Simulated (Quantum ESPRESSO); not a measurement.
# Angle-resolved view of monolayer Al2ZnS4, part 6 of 9

Aim: the bands that angle-resolved photoemission would see on monolayer Al2ZnS4, and the vacuum level.

Quantum ESPRESSO 7.5; DFT, PBEsol, plane waves, ultrasoft GBRV pseudopotentials, scalar-relativistic.

So far. Step 2 (The crystal that the slab is cut from): At this level the gap is 0.37 eV on the k-mesh of the self-consistent run, which can miss the band edges. Step 6 (Projected DOS and spectra): The DOS rests on a finite mesh, so a small value at the Fermi level is uncertain. At the Fermi level the DOS is 0.91 states/eV a cell, and on the broadened curves S 3p holds 40 % of the total there.

**7. Bands by layer (continued)**

A(k,E), bottom over k along the path and E. Zero: Fermi level.

Values in eV⁻¹, 12 rows by 16 columns, each cell a mean:
```
0.13 0.08 0.04 0.04 0.05 0.12 0.68 0.32 0.06 0.06 0.09 0.19 0.25 0.21 0.15 0.13
0.02 0.03 0.03 0.03 0.03 0.04 0.04 0.04 0.03 0.03 0.03 0.03 0.04 0.03 0.03 0.02
0.02 0.02 0.02 0.02 0.03 0.06 0.10 0.08 0.04 0.03 0.03 0.04 0.04 0.04 0.02 0.02
0.04 0.03 0.03 0.03 0.07 0.60 1.65 1.11 0.21 0.05 0.05 0.07 0.08 0.07 0.05 0.04
0.90 0.87 0.79 0.79 1.18 1.39 0.39 0.95 1.37 1.26 1.12 0.79 0.78 0.82 0.88 0.90
0.08 0.10 0.53 1.03 1.33 0.68 0.60 0.61 1.08 0.81 0.70 1.02 1.01 0.82 0.12 0.08
0.38 1.05 0.95 0.69 0.13 0.05 0.05 0.05 0.06 0.58 0.48 0.12 0.10 0.36 1.00 0.39
0.86 0.23 0.29 0.39 0.28 0.25 0.27 0.26 0.27 0.31 0.35 0.32 0.27 0.19 0.21 0.84
0.53 0.67 0.44 0.11 0.10 0.11 0.09 0.10 0.10 0.11 0.41 0.64 0.26 0.33 0.46 0.51
1.36 0.79 0.48 0.42 0.43 0.48 0.51 0.50 0.45 0.47 0.53 0.71 1.41 1.25 1.41 1.42
3.08 3.14 3.33 3.61 3.79 3.99 4.07 4.04 3.86 3.73 3.68 3.68 3.46 3.25 2.98 3.05
0.11 0.12 0.14 0.19 0.23 0.25 0.26 0.26 0.24 0.21 0.18 0.14 0.13 0.12 0.11 0.11
```
Columns: k along the path (Å⁻¹) from 0 to 2.69; rows upwards: E (eV) from -7.7 to 3.73.

Peaks of A(k,E) at the labelled points: for each region the eleven nearest the zero at most, each over 6 % of that point's highest, and the highest may be left out; weight and spread sum the levels within three half widths or 0.3 eV, so near peaks share levels. Peaks of the spectral function, the first 40 of 109 rows:

| point | weight on | E (eV) | A (1/eV) | weight near the peak | rms spread of levels (eV) |
| --- | --- | --- | --- | --- | --- |
| K | total | -4.3 | 4.459 | 2 | 0.146 |
| K | total | -4.02 | 4.403 | 2 | 0.146 |
| K | total | -3.16 | 4.115 | 1 | 0 |
| K | total | -2.58 | 4.097 | 1 | 0 |
| K | total | -0.66 | 4.016 | 1 | 0 |
| K | total | 0.78 | 3.992 | 1 | 0 |
| K | total | 2.2 | 4.058 | 1 | 0 |
| K | total | 3.18 | 5.056 | 2 | 0.072 |
| K | total | 3.3 | 5.038 | 2 | 0.072 |
| K | top | -4.96 | 1.946 | 0.483 | 0.001 |
| K | top | -4.3 | 1.919 | 0.614 | 0.125 |
| K | top | -4.02 | 0.747 | 0.614 | 0.125 |
| K | top | -2.58 | 0.269 | 0.064 | 0 |
| K | top | 0.78 | 2.236 | 0.563 | 0 |
| K | top | 2.2 | 2.857 | 0.71 | 0 |
| K | top | 3.18 | 1.802 | 0.764 | 0.071 |
| K | top | 3.32 | 2.105 | 0.764 | 0.071 |
| K | middle | -5.52 | 0.27 | 0.018 | 0 |
| K | middle | -4.94 | 3.852 | 0.96 | 0.001 |
| K | middle | -4.3 | 1.099 | 0.958 | 0.119 |
| K | middle | -4.02 | 3.098 | 0.958 | 0.119 |
| K | middle | -2.58 | 2.452 | 0.613 | 0 |
| K | middle | 0.78 | 1.361 | 0.342 | 0 |
| K | middle | 2.2 | 1.095 | 0.267 | 0 |
| K | middle | 3.18 | 2.734 | 0.937 | 0.069 |
| K | bottom | -6.06 | 7.896 | 3.416 | 0.137 |
| K | bottom | -5.52 | 4.125 | 0.964 | 0 |
| K | bottom | -4.96 | 1.929 | 0.447 | 0.001 |
| K | bottom | -4.3 | 1.391 | 0.344 | 0.062 |
| K | bottom | -3.16 | 3.801 | 0.954 | 0 |
| K | bottom | -2.58 | 0.936 | 0.212 | 0 |
| K | bottom | -0.66 | 3.821 | 0.96 | 0 |
| K | bottom | 3.32 | 0.511 | 0.144 | 0.054 |
| Γ | total | -4.56 | 8.136 | 2 | 0 |
| Γ | total | -3.76 | 4.278 | 1 | 0 |
| Γ | total | -3.22 | 8.313 | 2 | 0 |
| Γ | total | -2.74 | 8.255 | 2 | 0 |
| Γ | total | -1.28 | 4.055 | 1 | 0 |
| Γ | total | 0.14 | 10.44 | 3 | 0.033 |
| Γ | total | 1.42 | 4.211 | 1 | 0 |

States with weight above 0.08 nearest the zero at K of the zone, within the window kept, -8.0 to 3.8 eV (levels that the program groups as degenerate share a row):

| E (eV) | weight, total | weight, top | weight, middle | weight, bottom |
| --- | --- | --- | --- | --- |
| -4.95 | 1.00 | 0.07 | 0.84 | 0.04 |
| -4.31 | 1.00 | 0.47 | 0.20 | 0.33 |
| -4.01 | 1.00 | 0.15 | 0.76 | 0.02 |
| -3.15 | 1.00 | 0.00 | 0.03 | 0.95 |
| -2.57 | 1.00 | 0.06 | 0.61 | 0.21 |
| -0.66 | 1.00 | 0.00 | 0.02 | 0.96 |
| 0.79 | 1.00 | 0.56 | 0.34 | 0.01 |
| 2.20 | 1.00 | 0.71 | 0.27 | 0.01 |
| 3.17 | 1.00 | 0.33 | 0.60 | 0.03 |
| 3.32 | 1.00 | 0.43 | 0.34 | 0.12 |

States with weight above 0.08 nearest the zero at Γ of the zone, within the window kept, -8.0 to 3.8 eV (levels that the program groups as degenerate share a row):

| E (eV) | weight, total | weight, top | weight, middle | weight, bottom |
| --- | --- | --- | --- | --- |
| -3.22 | 2.00 | 0.08 | 1.83 | 0.00 |
| -2.74 | 2.00 | 0.03 | 1.88 | 0.01 |
| -1.29 | 1.00 | 0.08 | 0.26 | 0.63 |
| 0.09 | 1.00 | 0.86 | 0.10 | 0.03 |
| 0.16 | 2.00 | 0.00 | 0.01 | 1.99 |
| 1.43 | 1.00 | 0.16 | 0.73 | 0.06 |
| 1.83 | 1.00 | 0.05 | 0.88 | 0.01 |
| 2.55 | 2.00 | 1.76 | 0.21 | 0.00 |
| 2.79 | 1.00 | 0.66 | 0.06 | 0.00 |
| 3.62 | 1.00 | 0.01 | 0.11 | 0.86 |

States with weight above 0.08 nearest the zero at M of the zone, within the window kept, -8.0 to 3.8 eV (levels that the program groups as degenerate share a row):

| E (eV) | weight, total | weight, top | weight, middle | weight, bottom |
| --- | --- | --- | --- | --- |
| -3.11 | 1.00 | 0.05 | 0.57 | 0.27 |
| -2.91 | 1.00 | 0.04 | 0.88 | 0.02 |
| -1.38 | 1.00 | 0.00 | 0.02 | 0.97 |
| -0.87 | 1.00 | 0.05 | 0.08 | 0.84 |
| -0.10 | 1.00 | 0.85 | 0.08 | 0.05 |
| 0.46 | 1.00 | 0.21 | 0.71 | 0.04 |
| 1.46 | 1.00 | 0.60 | 0.33 | 0.03 |
| 2.88 | 1.00 | 0.28 | 0.57 | 0.07 |
| 3.67 | 1.00 | 0.18 | 0.54 | 0.22 |
| 3.83 | 1.00 | 0.60 | 0.32 | 0.01 |

**8. Constant-energy maps: self-consistent run**

Analysers record intensity over the zone at fixed energy, so the same weights are taken on a square grid of wave vectors.

scf.in

```
&control
  calculation = 'scf'
  prefix = 'pes'
  outdir = './tmp'
  pseudo_dir = './pp'
  tprnfor = .true.
  tefield = .true.
  dipfield = .true.
/
&system
  ibrav = 0
  nat = 7
  ntyp = 3
  ecutwfc = 40.0
  ecutrho = 200.0
  occupations = 'smearing'
  nbnd = 34
  smearing = 'fd'
  degauss = 0.00147
  edir = 3
  emaxpos = 0.98
  eopreg = 0.04
  eamp = 0.0
/
&electrons
  conv_thr = 4.2e-08
  mixing_beta = 0.3
  electron_maxstep = 120
  mixing_mode = 'local-TF'
/
ATOMIC_SPECIES
S 32.0600 s_pbesol_v1.4.uspp.F.UPF
Al 26.9815 al_pbesol_v1.uspp.F.UPF
Zn 65.3800 zn_pbesol_v1.uspp.F.UPF
CELL_PARAMETERS angstrom
 3.684873630 0.000000000 0.000000000
 -1.842436820 3.191192690 0.000000000
 0.000000000 0.000000000 23.997146260
ATOMIC_POSITIONS crystal
S 0.000000280 -0.000000250 0.684788400
Al 0.666666960 0.333333090 0.646914420
S 0.666666860 0.333333140 0.555339270
Al 0.333333300 0.666666440 0.496899590
S -0.000000020 -0.000000180 0.451531330
Zn -0.000000390 0.000000580 0.344365590
S 0.666666330 0.333333840 0.318915390
K_POINTS automatic
12 12 1 0 0 0
```

The run is started by

```sh
> OMP_NUM_THREADS=1 mpirun -n 4 pw.x -nk 4 -in scf.in > scf.out
```

What it wrote:

```text
[banner, memory and clock lines left out]
Program PWSCF v.7.5 starts

          URL

     Presently no symmetry can be used with electric field

     G-vector sticks info

     bravais-lattice index     =            0
     lattice parameter (alat)  =       6.9634  a.u.
     unit-cell volume          =    1904.2845 (a.u.)^3
     number of atoms/cell      =            7
     number of atomic types    =            3
     number of electrons       =        50.00
     number of Kohn-Sham states=           34
     kinetic-energy cutoff     =      40.0000  Ry
     charge density cutoff     =     200.0000  Ry
     scf convergence threshold =      4.2E-08
     mixing beta               =       0.3000
     number of iterations used =            8  local-TF  mixing
     Exchange-correlation= SLA  PW   PSX  PSC
                           (   1   4  10   8   0   0   0)

     celldm(1)=   6.963402  celldm(2)=   0.000000  celldm(3)=   0.000000
     celldm(4)=   0.000000  celldm(5)=   0.000000  celldm(6)=   0.000000

     crystal axes: (cart. coord. in units of alat)
               a(1) = (   1.000000   0.000000   0.000000 )
               a(2) = (  -0.500000   0.866025   0.000000 )
               a(3) = (   0.000000   0.000000   6.512339 )

     reciprocal axes: (cart. coord. in units 2 pi/alat)
               b(1) = (  1.000000  0.577351 -0.000000 )
               b(2) = (  0.000000  1.154701  0.000000 )
               b(3) = (  0.000000 -0.000000  0.153555 )

     PseudoPot. # 1 for S  read from file:
     ./pp/s_pbesol_v1.4.uspp.F.UPF
     Pseudo is Ultrasoft + core correction, Zval =  6.0
     Generated by new atomic code, or converted to UPF format
     Using radial grid of  907 points,  6 beta functions with:
                l(1) =   0
                l(2) =   0
                l(3) =   1
                l(4) =   1
                l(5) =   2
                l(6) =   2
     Q(r) pseudized with  8 coefficients,  rinner =    1.300   1.300   1.300
                                                       1.300   1.300

     PseudoPot. # 2 for Al read from file:
     ./pp/al_pbesol_v1.uspp.F.UPF
     Pseudo is Ultrasoft + core correction, Zval =  3.0
     Generated by new atomic code, or converted to UPF format
     Using radial grid of  893 points,  3 beta functions with:
                l(1) =   0
                l(2) =   1
                l(3) =   2
     Q(r) pseudized with  8 coefficients,  rinner =    0.900   0.900   0.900
                                                       0.900   0.900

     PseudoPot. # 3 for Zn read from file:
     ./pp/zn_pbesol_v1.uspp.F.UPF
     Pseudo is Ultrasoft, Zval = 20.0
     Generated by new atomic code, or converted to UPF format
     Using radial grid of  943 points,  6 beta functions with:
                l(1) =   0
                l(2) =   0
                l(3) =   1
                l(4) =   1
                l(5) =   2
                l(6) =   2
     Q(r) pseudized with  8 coefficients,  rinner =    1.100   1.100   1.100
                                                       1.100   1.100

     atomic species   valence    mass     pseudopotential
     S                 6.00    32.06000     S ( 1.00)
     Al                3.00    26.98150     Al( 1.00)
     Zn               20.00    65.38000     Zn( 1.00)

     No symmetry found

   Cartesian axes

     site n.     atom                  positions (alat units)
         1        S      tau(   1) = (   0.0000004  -0.0000002   4.4595742  )
         2        Al     tau(   2) = (   0.5000004   0.2886748   4.2129260  )
         3        S      tau(   3) = (   0.5000003   0.2886748   3.6165576  )
         4        Al     tau(   4) = (   0.0000001   0.5773498   3.2359786  )
         5        S      tau(   5) = (   0.0000001  -0.0000002   2.9405251  )
         6        Zn     tau(   6) = (  -0.0000007   0.0000005   2.2426255  )
         7        S      tau(   7) = (   0.4999994   0.2886754   2.0768851  )

     number of k points=    74  Fermi-Dirac smearing, width (Ry)=  0.0015
                       cart. coord. in units 2pi/alat
        k(    1) = (   0.0000000   0.0000000   0.0000000), wk =   0.0138889
        k(    2) = (   0.0000000   0.0962251   0.0000000), wk =   0.0277778
        k(    3) = (   0.0000000   0.1924502   0.0000000), wk =   0.0277778
        k(    4) = (   0.0000000   0.2886753   0.0000000), wk =   0.0277778
        k(    5) = (   0.0000000   0.3849004   0.0000000), wk =   0.0277778
        k(    6) = (   0.0000000   0.4811254   0.0000000), wk =   0.0277778
        k(    7) = (   0.0000000  -0.5773505   0.0000000), wk =   0.0138889
        k(    8) = (   0.0833333   0.0481125   0.0000000), wk =   0.0277778
        k(    9) = (   0.0833333   0.1443376   0.0000000), wk =   0.0277778
        k(   10) = (   0.0833333   0.2405627   0.0000000), wk =   0.0277778
        k(   11) = (   0.0833333   0.3367878   0.0000000), wk =   0.0277778
        k(   12) = (   0.0833333   0.4330129   0.0000000), wk =   0.0277778
        k(   13) = (   0.0833333   0.5292380   0.0000000), wk =   0.0277778
        k(   14) = (   0.0833333  -0.5292380   0.0000000), wk =   0.0277778
        k(   15) = (   0.0833333  -0.4330129   0.0000000), wk =   0.0277778
        k(   16) = (   0.0833333  -0.3367878   0.0000000), wk =   0.0277778
[...]
k(   67) = (   0.4166667   0.1443376   0.0000000), wk =   0.0277778
        k(   68) = (  -0.5000000  -0.2886753   0.0000000), wk =   0.0138889
        k(   69) = (  -0.5000000  -0.1924502   0.0000000), wk =   0.0277778
        k(   70) = (  -0.5000000  -0.0962251   0.0000000), wk =   0.0277778
        k(   71) = (  -0.5000000  -0.0000000   0.0000000), wk =   0.0277778
        k(   72) = (  -0.5000000   0.0962251   0.0000000), wk =   0.0277778
        k(   73) = (  -0.5000000   0.1924502   0.0000000), wk =   0.0277778
        k(   74) = (  -0.5000000  -0.8660258   0.0000000), wk =   0.0138889

     Dense  grid:    91057 G-vectors     FFT dimensions: (  32,  32, 216)

     Smooth grid:    64893 G-vectors     FFT dimensions: (  30,  30, 192)

     Initial potential from superposition of free atoms

     starting charge      49.9950, renormalised to      50.0000

     negative rho (up, down):  4.240E-04 0.000E+00

     Adding external electric field

     Computed dipole along edir(3) :
        Dipole                0.0263 Ry au,          0.0668 Debye
        Dipole field          0.0002 Ry au,

        Potential amp.       -0.0151 Ry
        Total length         43.5341 bohr

     Starting wfcs are   37 randomized atomic wfcs

[...]
4.8110   4.9465

          k = 0.0000 0.1925 0.0000 (  8046 PWs)   bands (ev):

  -123.7412 -78.0904 -78.0545 -78.0545 -14.9883 -14.3002 -12.8323 -11.4564
    -6.7537  -5.6351  -5.5660  -5.2118  -5.0802  -5.0226  -4.8134  -4.4398
    -3.9050  -3.6200  -2.7877  -2.7208  -2.4719  -1.6800  -0.3456  -0.1316
     0.6731   1.8750   2.6657   3.1121   3.9465   4.1273   4.1796   4.5707
     5.1211   5.3155

          k = 0.0000 0.2887 0.0000 (  8106 PWs)   bands (ev):

  -123.7412 -78.0904 -78.0546 -78.0545 -14.7325 -14.0440 -12.7150 -11.2526
    -6.8147  -5.7027  -5.6104  -5.4952  -5.2140  -5.1454  -5.0199  -4.7557
    -4.1623  -4.1594  -3.1319  -3.0050  -2.6867  -1.7388  -1.3159  -0.0665
     0.2784   1.6116   2.2523   3.2558   4.2099   4.6429   4.6933   4.9535
     5.2837   5.6830

          k = 0.0000 0.3849 0.0000 (  8128 PWs)   bands (ev):

[...]
5.7588   5.9961

          k = 0.0000 0.4811 0.0000 (  8150 PWs)   bands (ev):

[...]
5.7395   6.0626

          k = 0.0000-0.5774 0.0000 (  8148 PWs)   bands (ev):

[...]
5.6187   6.5876

          k = 0.0833 0.0481 0.0000 (  8056 PWs)   bands (ev):

[...]
4.8110   4.9465

          k = 0.0833 0.1443 0.0000 (  8083 PWs)   bands (ev):

[...]
5.1527   5.1811

          k = 0.0833 0.2406 0.0000 (  8108 PWs)   bands (ev):

[...]
5.2559   5.4965

          k = 0.0833 0.3368 0.0000 (  8133 PWs)   bands (ev):

[...]
5.5212   5.8263

          k = 0.0833 0.4330 0.0000 (  8158 PWs)   bands (ev):

[...]
5.9350   6.0517

          k = 0.0833 0.5292 0.0000 (  8154 PWs)   bands (ev):

[...]
5.8818   6.4723

          k = 0.0833-0.5292 0.0000 (  8154 PWs)   bands (ev):

[...]
k = 0.0833-0.4330 0.0000 (  8158 PWs)   bands (ev):

[...]
k = 0.0833-0.3368 0.0000 (  8133 PWs)   bands (ev):

[...]
k = 0.0833-0.2406 0.0000 (  8108 PWs)   bands (ev):

[...]
k = 0.0833-0.1443 0.0000 (  8083 PWs)   bands (ev):

[...]
k = 0.0833-0.0481 0.0000 (  8056 PWs)   bands (ev):

[...]
k = 0.1667 0.0962 0.0000 (  8046 PWs)   bands (ev):

[...]
k = 0.1667 0.1925 0.0000 (  8108 PWs)   bands (ev):

[...]
k = 0.1667 0.2887 0.0000 (  8147 PWs)   bands (ev):

[...]
k = 0.1667 0.3849 0.0000 (  8169 PWs)   bands (ev):

[...]
k = 0.1667-0.4811 0.0000 (  8165 PWs)   bands (ev):

[...]
k = 0.1667-0.3849 0.0000 (  8169 PWs)   bands (ev):

[...]
k = 0.1667-0.2887 0.0000 (  8147 PWs)   bands (ev):

[...]
k = 0.1667-0.1925 0.0000 (  8108 PWs)   bands (ev):

[...]
k = 0.1667-0.0962 0.0000 (  8046 PWs)   bands (ev):

[...]
k = 0.2500-0.4330 0.0000 (  8169 PWs)   bands (ev):

[...]
k = 0.2500-0.3368 0.0000 (  8169 PWs)   bands (ev):

[...]
k = 0.2500-0.2406 0.0000 (  8133 PWs)   bands (ev):

[...]
k = 0.2500-0.1443 0.0000 (  8106 PWs)   bands (ev):

[...]
k = 0.2500-0.0481 0.0000 (  8108 PWs)   bands (ev):

[...]
k = 0.3333-0.3849 0.0000 (  8165 PWs)   bands (ev):

[...]
k = 0.3333-0.2887 0.0000 (  8158 PWs)   bands (ev):

[...]
k = 0.3333-0.1925 0.0000 (  8128 PWs)   bands (ev):

[...]
k = 0.3333-0.0962 0.0000 (  8133 PWs)   bands (ev):

[...]
k = 0.4167 0.2406 0.0000 (  8150 PWs)   bands (ev):

[...]
k = 0.4167 0.3368 0.0000 (  8154 PWs)   bands (ev):

[...]
k = 0.4167 0.4330 0.0000 (  8159 PWs)   bands (ev):

[...]
k = 0.4167 0.5292 0.0000 (  8161 PWs)   bands (ev):

[...]
k = 0.4167 0.6255 0.0000 (  8161 PWs)   bands (ev):

[...]
k = 0.4167 0.7217 0.0000 (  8159 PWs)   bands (ev):

[...]
k = 0.4167-0.3368 0.0000 (  8154 PWs)   bands (ev):

[...]
k = 0.4167-0.2406 0.0000 (  8150 PWs)   bands (ev):

[...]
k = 0.4167-0.1443 0.0000 (  8158 PWs)   bands (ev):

[...]
k = 0.4167-0.0481 0.0000 (  8169 PWs)   bands (ev):

[...]
k = 0.4167 0.0481 0.0000 (  8169 PWs)   bands (ev):

[...]
k = 0.4167 0.1443 0.0000 (  8158 PWs)   bands (ev):

[...]
5.9350   6.0517

          k =-0.5000-0.2887 0.0000 (  8148 PWs)   bands (ev):

[...]
5.6187   6.5876

          k =-0.5000-0.1925 0.0000 (  8154 PWs)   bands (ev):

[...]
5.8818   6.4723

          k =-0.5000-0.0962 0.0000 (  8165 PWs)   bands (ev):

[...]
6.0646   6.2209

          k =-0.5000-0.0000 0.0000 (  8169 PWs)   bands (ev):

[...]
6.1005   6.1800

          k =-0.5000 0.0962 0.0000 (  8165 PWs)   bands (ev):

[...]
6.0646   6.2209

          k =-0.5000 0.1925 0.0000 (  8154 PWs)   bands (ev):

  -123.7412 -78.0904 -78.0547 -78.0545 -14.0829 -13.3827 -12.5529 -10.7915
    -7.7777  -6.8755  -5.6599  -5.4007  -5.3637  -5.1234  -5.0008  -4.8848
    -4.7946  -4.4873  -4.0038  -3.6723  -3.3232  -2.2747  -1.9402  -0.6844
     0.1464   1.1792   1.7348   2.5747   3.9193   4.5736   4.8939   5.6242
     5.8818   6.4723

          k =-0.5000-0.8660 0.0000 (  8148 PWs)   bands (ev):

  -123.7412 -78.0904 -78.0547 -78.0545 -14.0775 -13.3735 -12.5651 -10.7892
    -7.8667  -6.9505  -5.7021  -5.4166  -5.3590  -5.1111  -4.9892  -4.8072
    -4.5967  -4.4009  -4.0398  -3.6502  -3.3405  -2.1488  -1.9559  -0.4178
     0.0896   0.8512   1.4138   2.4130   3.8380   4.6319   4.7815   5.3932
     5.6187   6.5876

     the Fermi energy is     0.9575 ev

!    total energy              =    -571.06262224 Ry
     estimated scf accuracy    <       0.00000002 Ry
     smearing contrib. (-TS)   =      -0.00012777 Ry
     internal energy E=F+TS    =    -571.06249447 Ry

     The total energy is F=E-TS. E is the sum of the following terms:
     one-electron contribution =   -2332.14330295 Ry
     hartree contribution      =    1172.69748171 Ry
     xc contribution           =     -83.77273382 Ry
     ewald contribution        =     672.15493494 Ry
     electric field correction =       0.00112565 Ry

     convergence has been achieved in  22 iterations

     negative rho (up, down):  4.303E-04 0.000E+00

     Forces acting on atoms (cartesian axes, Ry/au):

     atom    1 type  1   force =     0.00000001   -0.00000011    0.00424784
     atom    2 type  2   force =     0.00000004   -0.00000030    0.00004349
     atom    3 type  1   force =     0.00000008   -0.00000027    0.00137509
     atom    4 type  2   force =     0.00000001   -0.00000014   -0.00089254
     atom    5 type  1   force =     0.00000009   -0.00000029   -0.00068074
     atom    6 type  3   force =    -0.00000019    0.00000138   -0.00272278
     atom    7 type  1   force =    -0.00000003   -0.00000027   -0.00137037

     Total force =     0.005522     Total SCF correction =     0.000957
     SCF correction compared to forces is large: reduce conv_thr to get better values

     XML data file, charge density, pseudopotentials, collected wavefunctions

                                        0.00s GPU  (    1878 calls)
[key lines of the parts left out:]
Dipole field          0.0027 Ry au,
```

The job ended after 2.5 min (4 MPI ranks of Intel Xeon Platinum 8488C (Sapphire Rapids), shared host; 10 min of CPU time).

(Continued in part 7 of 9.)

[Logs are printed without paths, hosts, clocks, repeated set-up lines and the standing remarks that a program may print on its own settings, such as how far it seeks lower states.]

[Hosts, paths, dates, database ids (printed as entryN), source tags and the programs' standing remarks are cut or masked in the printed files.]

[Maps of the electrostatic potential energy from the unnamed code leave out the sawtooth potential of an applied field or a dipole correction, so their vacuum need not be flat; work functions include it.]
